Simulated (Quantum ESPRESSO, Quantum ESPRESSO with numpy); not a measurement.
# BP: band edges, effective masses and transport

Aim: where do the bands of BP have their extrema, how heavy are electrons and holes, and what Seebeck coefficient follows?

Main program and level: Quantum ESPRESSO 7.5; DFT LDA, scalar-relativistic, plane waves, GBRV ultrasoft pseudopotentials.

Report form: the programs' logs are mostly left out.

**1. Starting point**

It takes space group F-43m (No. 216, cubic). The conventional cell has a = 4.538 Å, b = 4.538 Å, c = 4.538 Å, α = 90.00°, β = 90.00°, γ = 90.00°. Nearest to B lie 4 P at 1.97 Å. Nearest to P lie 4 B at 1.97 Å. Farther neighbours are not listed.

**2. A first look on a coarse mesh**

A cheap first run: it tells metal from semiconductor and sets the mesh and the occupations of what follows.

probe.in reads:

```
 &control
    calculation='scf',
    prefix='x',
    outdir='./tmp',
    pseudo_dir='./pseudo',
    tprnfor=.true.,
    tstress=.true.,
    verbosity='high',
 /
 &system
    ibrav=0,
    nat=2,
    ntyp=2,
    ecutwfc=40.0,
    ecutrho=240.0,
    occupations='smearing',
    smearing='gaussian',
    degauss=0.01,
 /
 &electrons
    conv_thr=1.0d-07,
    mixing_beta=0.7,
    electron_maxstep=100,
 /
ATOMIC_SPECIES
 B      10.8100  B.upf
 P      30.9738  P.upf
CELL_PARAMETERS angstrom
     0.000000000    2.269000000    2.269000000
     2.269000000    0.000000000    2.269000000
     2.269000000    2.269000000    0.000000000
ATOMIC_POSITIONS crystal
 B      0.000000000   0.000000000   0.000000000
 P      0.250000000   0.250000000   0.250000000
K_POINTS automatic
 6 6 6 0 0 0
```

The run is started by

```sh
OMP_NUM_THREADS=1 mpirun -n 4 pw.x -nk 4 -in probe.in > probe.out
```

The job ended after 1.2 s (4 MPI ranks of Arm Neoverse V2, shared host; peak memory 0.08 GiB).

A gap read on the k-mesh alone can miss the band edges.

This step gave:

| Quantity | Value |
| --- | --- |
| free energy | -299.4387 eV |
| energy per atom | -149.7194 eV |
| volume per atom | 11.68 Å³ |
| pressure | -4.805 GPa |
| gap on the ground-state mesh | 1.298 eV |

The cell starts stretched (-4.8 GPa), and the mesh shows a gap of 1.30 eV.

**3. Ground state**

The self-consistent density of the unstrained cell, on which its band runs build.

scf.in, as its differences from probe.in of step 2:

```diff
@@ -7,3 +7,2 @@
     tstress=.true.,
-    verbosity='high',
  /
@@ -15,8 +14,7 @@
     ecutrho=240.0,
-    occupations='smearing',
-    smearing='gaussian',
-    degauss=0.01,
+    occupations='fixed',
+    nbnd=6,
  /
  &electrons
-    conv_thr=1.0d-07,
+    conv_thr=1.0d-12,
     mixing_beta=0.7,
@@ -35,2 +33,2 @@
 K_POINTS automatic
- 6 6 6 0 0 0
+ 10 10 10 0 0 0
```

The run is started by

```sh
OMP_NUM_THREADS=1 mpirun -n 4 pw.x -nk 4 -in scf.in > scf.out
```

Elapsed: 2.3 s, on 4 MPI ranks; peak memory 0.08 GiB.

Numbers from this step:

* free energy: -299.4561 eV
* energy per atom: -149.7280 eV
* pressure: -4.932 GPa
* gap on the ground-state mesh: 1.185 eV

At this level the gap is 1.19 eV on the k-mesh of the self-consistent run, which can miss the band edges.

**4. Bands over the whole zone**

A mesh of 22×22×22 points at fixed density shows where the extrema lie and feeds the interpolation.

nscf.in reads:

```
 &control
  verbosity = 'high'
    calculation='nscf',
    prefix='x',
    outdir='./tmp',
    pseudo_dir='./pseudo',
 /
 &system
  nbnd = 12
    ibrav=0,
    nat=2,
    ntyp=2,
    ecutwfc=40.0,
    ecutrho=240.0,
    occupations='fixed',
 /
 &electrons
  diago_full_acc = .true.
  diago_thr_init = 1.0d-9
    conv_thr=1.0d-12,
    mixing_beta=0.7,
    electron_maxstep=100,
 /
ATOMIC_SPECIES
 B      10.8100  B.upf
 P      30.9738  P.upf
CELL_PARAMETERS angstrom
     0.000000000    2.269000000    2.269000000
     2.269000000    0.000000000    2.269000000
     2.269000000    2.269000000    0.000000000
ATOMIC_POSITIONS crystal
 B      0.000000000   0.000000000   0.000000000
 P      0.250000000   0.250000000   0.250000000
K_POINTS automatic
 22 22 22 0 0 0
```

The run is started by

```sh
OMP_NUM_THREADS=1 mpirun -n 4 pw.x -nk 4 -in nscf.in > nscf.out
```

It took 17 s on 4 MPI ranks; peak memory 0.08 GiB; 67 s of CPU time.

This step gave:

| Property | Result |
| --- | --- |
| gap on the band mesh | 1.182 eV |

**5. Bands along a path**

Eigenvalues along a path through the zone show the dispersion between the points of the mesh.

A path through the symmetry points, for the eye.

bands.in, as its differences from nscf.in of step 4:

```diff
@@ -2,3 +2,3 @@
   verbosity = 'high'
-    calculation='nscf',
+    calculation='bands',
     prefix='x',
@@ -33,3 +33,12 @@
  P      0.250000000   0.250000000   0.250000000
-K_POINTS automatic
- 22 22 22 0 0 0
+K_POINTS crystal
+ 50
+   0.000000000  0.000000000  0.000000000 1
+  -0.062500000 -0.062500000  0.000000000 1
+  -0.125000000 -0.125000000  0.000000000 1
+  -0.187500000 -0.187500000  0.000000000 1
+  -0.250000000 -0.250000000  0.000000000 1
+  -0.312500000 -0.312500000  0.000000000 1
+  -0.375000000 -0.375000000  0.000000000 1
+  -0.437500000 -0.437500000  0.000000000 1
+      [... 42 more points cut here ...]
```

The run is started by

```sh
OMP_NUM_THREADS=1 mpirun -n 4 pw.x -nk 4 -in bands.in > bands.out
```

Elapsed: 3.1 s, on 4 MPI ranks; peak memory 0.08 GiB; 12 s of CPU time.

The electronic bands at the labelled points (eV, zero at the Fermi or highest occupied level of the dense run; v1 is the highest filled band, c1 the lowest empty one):

| point | v3 | v2 | v1 | c1 | c2 | c3 |
| --- | --- | --- | --- | --- | --- | --- |
| Γ | 0.00 | 0.00 | 0.00 | 3.37 | 3.37 | 3.37 |
| halfway | -3.64 | -2.73 | -2.73 | 1.76 | 4.86 | 7.65 |
| X | -8.49 | -4.11 | -4.11 | 1.30 | 1.54 | 11.95 |
| halfway | -8.37 | -5.06 | -3.95 | 1.57 | 2.92 | 11.22 |
| U | -8.06 | -6.25 | -3.50 | 2.08 | 5.91 | 9.63 |
| jump to K | -8.06 | -6.25 | -3.50 | 2.08 | 5.91 | 9.63 |
| halfway | -4.87 | -3.87 | -1.08 | 4.51 | 5.04 | 6.08 |
| Γ | 0.00 | 0.00 | 0.00 | 3.37 | 3.37 | 3.37 |
| halfway | -4.82 | -1.11 | -1.11 | 3.97 | 4.72 | 4.72 |
| L | -9.01 | -1.75 | -1.75 | 3.77 | 4.67 | 4.67 |
| halfway | -8.41 | -4.51 | -3.12 | 4.11 | 5.16 | 8.23 |
| W | -7.94 | -5.69 | -5.49 | 5.24 | 6.65 | 7.16 |
| halfway | -8.26 | -4.93 | -4.87 | 2.85 | 3.26 | 10.13 |
| X | -8.49 | -4.11 | -4.11 | 1.30 | 1.54 | 11.95 |

The path shows an indirect gap of 1.20 eV (valence top at Γ, conduction bottom between Γ and X). The least direct gap is 3.37 eV.

**6. Search between mesh points**

An extremum need not lie on a mesh point. Small steps around each candidate give slope and curvature, and a Newton step moves towards the true extremum.

bands.in reads:

```
 &control
  verbosity = 'high'
    calculation='bands',
    prefix='x',
    outdir='./tmp',
    pseudo_dir='./pseudo',
 /
 &system
  nbnd = 12
    ibrav=0,
    nat=2,
    ntyp=2,
    ecutwfc=40.0,
    ecutrho=240.0,
    occupations='fixed',
 /
 &electrons
  diago_full_acc = .true.
  diago_thr_init = 1.0d-9
    conv_thr=1.0d-12,
    mixing_beta=0.7,
    electron_maxstep=100,
 /
ATOMIC_SPECIES
 B      10.8100  B.upf
 P      30.9738  P.upf
CELL_PARAMETERS angstrom
     0.000000000    2.269000000    2.269000000
     2.269000000    0.000000000    2.269000000
     2.269000000    2.269000000    0.000000000
ATOMIC_POSITIONS crystal
 B      0.000000000   0.000000000   0.000000000
 P      0.250000000   0.250000000   0.250000000
K_POINTS crystal
 19
   0.000000000  0.409090909  0.409090909 1
   0.000000000  0.428773305  0.428773305 1
   0.019682396  0.409090909  0.428773305 1
   0.019682396  0.428773305  0.409090909 1
   0.013917555  0.423008464  0.436926020 1
  -0.013917555  0.423008464  0.409090909 1
   0.013917555  0.436926020  0.423008464 1
  -0.013917555  0.409090909  0.423008464 1
   0.027835111  0.423008464  0.423008464 1
   0.000000000  0.395173354  0.423008464 1
   0.000000000  0.389408514  0.389408514 1
  -0.019682396  0.409090909  0.389408514 1
  -0.019682396  0.389408514  0.409090909 1
  -0.013917555  0.395173354  0.381255798 1
   0.013917555  0.395173354  0.409090909 1
  -0.013917555  0.381255798  0.395173354 1
   0.013917555  0.409090909  0.395173354 1
  -0.027835111  0.395173354  0.395173354 1
   0.000000000  0.423008464  0.395173354 1
```

Run time: 1.8 s. Hardware: 4 MPI ranks; peak memory 0.08 GiB; 6.8 s of CPU time.

**7. Search between mesh points**

bands.in reads:

```
 &control
  verbosity = 'high'
    calculation='bands',
    prefix='x',
    outdir='./tmp',
    pseudo_dir='./pseudo',
 /
 &system
  nbnd = 12
    ibrav=0,
    nat=2,
    ntyp=2,
    ecutwfc=40.0,
    ecutrho=240.0,
    occupations='fixed',
 /
 &electrons
  diago_full_acc = .true.
  diago_thr_init = 1.0d-9
    conv_thr=1.0d-12,
    mixing_beta=0.7,
    electron_maxstep=100,
 /
ATOMIC_SPECIES
 B      10.8100  B.upf
 P      30.9738  P.upf
CELL_PARAMETERS angstrom
     0.000000000    2.269000000    2.269000000
     2.269000000    0.000000000    2.269000000
     2.269000000    2.269000000    0.000000000
ATOMIC_POSITIONS crystal
 B      0.000000000   0.000000000   0.000000000
 P      0.250000000   0.250000000   0.250000000
K_POINTS crystal
 19
   0.000000000  0.412582379  0.412582379 1
   0.000000000  0.419143177  0.419143177 1
   0.006560799  0.412582379  0.419143177 1
   0.006560799  0.419143177  0.412582379 1
   0.004639185  0.417221564  0.421860749 1
  -0.004639185  0.417221564  0.412582379 1
   0.004639185  0.421860749  0.417221564 1
  -0.004639185  0.412582379  0.417221564 1
   0.009278370  0.417221564  0.417221564 1
   0.000000000  0.407943193  0.417221564 1
   0.000000000  0.406021580  0.406021580 1
  -0.006560799  0.412582379  0.406021580 1
  -0.006560799  0.406021580  0.412582379 1
  -0.004639185  0.407943193  0.403304008 1
   0.004639185  0.407943193  0.412582379 1
  -0.004639185  0.403304008  0.407943193 1
   0.004639185  0.412582379  0.407943193 1
  -0.009278370  0.407943193  0.407943193 1
   0.000000000  0.417221564  0.407943193 1
```

It took 1.8 s on 4 MPI ranks; peak memory 0.09 GiB.

**8. Effective masses**

The curvature is taken from levels at small steps around each extremum, in 13 directions and at two step lengths.

bands.in reads:

```
 &control
  verbosity = 'high'
    calculation='bands',
    prefix='x',
    outdir='./tmp',
    pseudo_dir='./pseudo',
 /
 &system
  nbnd = 12
    ibrav=0,
    nat=2,
    ntyp=2,
    ecutwfc=40.0,
    ecutrho=240.0,
    occupations='fixed',
 /
 &electrons
  diago_full_acc = .true.
  diago_thr_init = 1.0d-9
    conv_thr=1.0d-12,
    mixing_beta=0.7,
    electron_maxstep=100,
 /
ATOMIC_SPECIES
 B      10.8100  B.upf
 P      30.9738  P.upf
CELL_PARAMETERS angstrom
     0.000000000    2.269000000    2.269000000
     2.269000000    0.000000000    2.269000000
     2.269000000    2.269000000    0.000000000
ATOMIC_POSITIONS crystal
 B      0.000000000   0.000000000   0.000000000
 P      0.250000000   0.250000000   0.250000000
K_POINTS crystal
 106
   0.000000000  0.412558496  0.412558496 1
   0.000000000  0.427003399  0.427003399 1
   0.014444903  0.412558496  0.427003399 1
   0.014444903  0.427003399  0.412558496 1
   0.010214089  0.422772585  0.432986673 1
  -0.010214089  0.422772585  0.412558496 1
   0.010214089  0.432986673  0.422772585 1
  -0.010214089  0.412558496  0.422772585 1
      [... 98 more points cut here ...]
```

It took 5.9 s on 4 MPI ranks; peak memory 0.09 GiB.

This step gave:

```
gap                             : 1.181 eV
least direct gap at the extrema : 3.374 eV
```

Principal masses from central differences at 0.008 and 0.03 1/Å; none where several bands meet, where no mass tensor could be fitted or where the gap at the point is too small for a parabola; 0.04 and 0.08 1/Å away from Γ, extrapolated to zero step, since the plane-wave count jumps with k. Band extrema:

| band | point | k1 | k2 | k3 | valleys in the zone | degeneracy | E - E_VBM (eV) | direct gap there (eV) | m1 (m_e) | m2 (m_e) | m3 (m_e) | DOS mass of one valley (m_e) | conductivity mass (m_e) | non-parabolicity (1/eV) |
| --- | --- | --- | --- | --- | --- | --- | --- | --- | --- | --- | --- | --- | --- | --- |
| conduction | Γ-X 0.83 | 0 | 0.4126 | 0.4126 | 6 | 1 | 1.181 | 5.116 | 0.224 | 0.224 | 1.22 | 0.395 | 0.308 | - |
| valence | Γ | 0 | 0 | 0 | 1 | 3 | 0 | 3.374 | - | - | - | - | - | - |

Cartesian directions of the cell. Directional masses, by row:

| band | point | branch from the edge | offset from the edge (eV) | m along 100 (m_e) | m along 010 (m_e) | m along 001 (m_e) | m along 110 (m_e) | m along 101 (m_e) | m along 011 (m_e) | m along 111 (m_e) |
| --- | --- | --- | --- | --- | --- | --- | --- | --- | --- | --- |
| conduction | Γ-X 0.83 | 1 | 0 | 1.22 | 0.224 | 0.224 | 0.379 | 0.379 | 0.224 | 0.308 |
| valence | Γ | 1 | 0 | 0.345 | 0.345 | 0.345 | 2.52 | 2.52 | 2.52 | 0.64 |
| valence | Γ | 2 | 0 | 0.256 | 0.256 | 0.256 | 0.256 | 0.256 | 0.256 | 0.64 |
| valence | Γ | 3 | 0 | 0.256 | 0.256 | 0.256 | 0.156 | 0.156 | 0.156 | 0.132 |

Band alignment, in eV, zero at the valence-band maximum:

|  | energy (eV) |
| --- | --- |
| conduction Γ-X 0.83 | 1.18 |
| valence Γ | 0.00 |
| valence Γ | 0.00 |
| valence Γ | 0.00 |

The refined gap is 1.181 eV, 4 meV under the value on the ground-state mesh, which misses an extremum. The valence top is threefold here, which spin–orbit coupling would split.

**9. Boltzmann transport at constant relaxation time**

Boltzmann transport with one relaxation time: doping only moves the chemical potential, and τ drops out of the Seebeck and Hall coefficients.

This step: DFT LDA, scalar-relativistic, plane waves, GBRV ultrasoft pseudopotentials (Quantum ESPRESSO with numpy post-processing).

This step gave:

```yaml
hole_density_of_states_mass_at_300_k: 0.998 m_e, all valleys
electron_density_of_states_mass_at_300_k: 1.31 m_e, all valleys; rough where light
gap_used: 1.181 eV
```

(Continued in part 2 of 2.)

[Launcher and loader lines and one remark on files are left out of these logs.]

[Logs are printed without paths, hosts, clocks, repeated set-up lines and the standing remarks that a program may print on its own settings, such as how far it seeks lower states.]

[Hosts, paths, dates, database ids (printed as entryN), source tags and the programs' standing remarks are cut or masked in the printed files.]
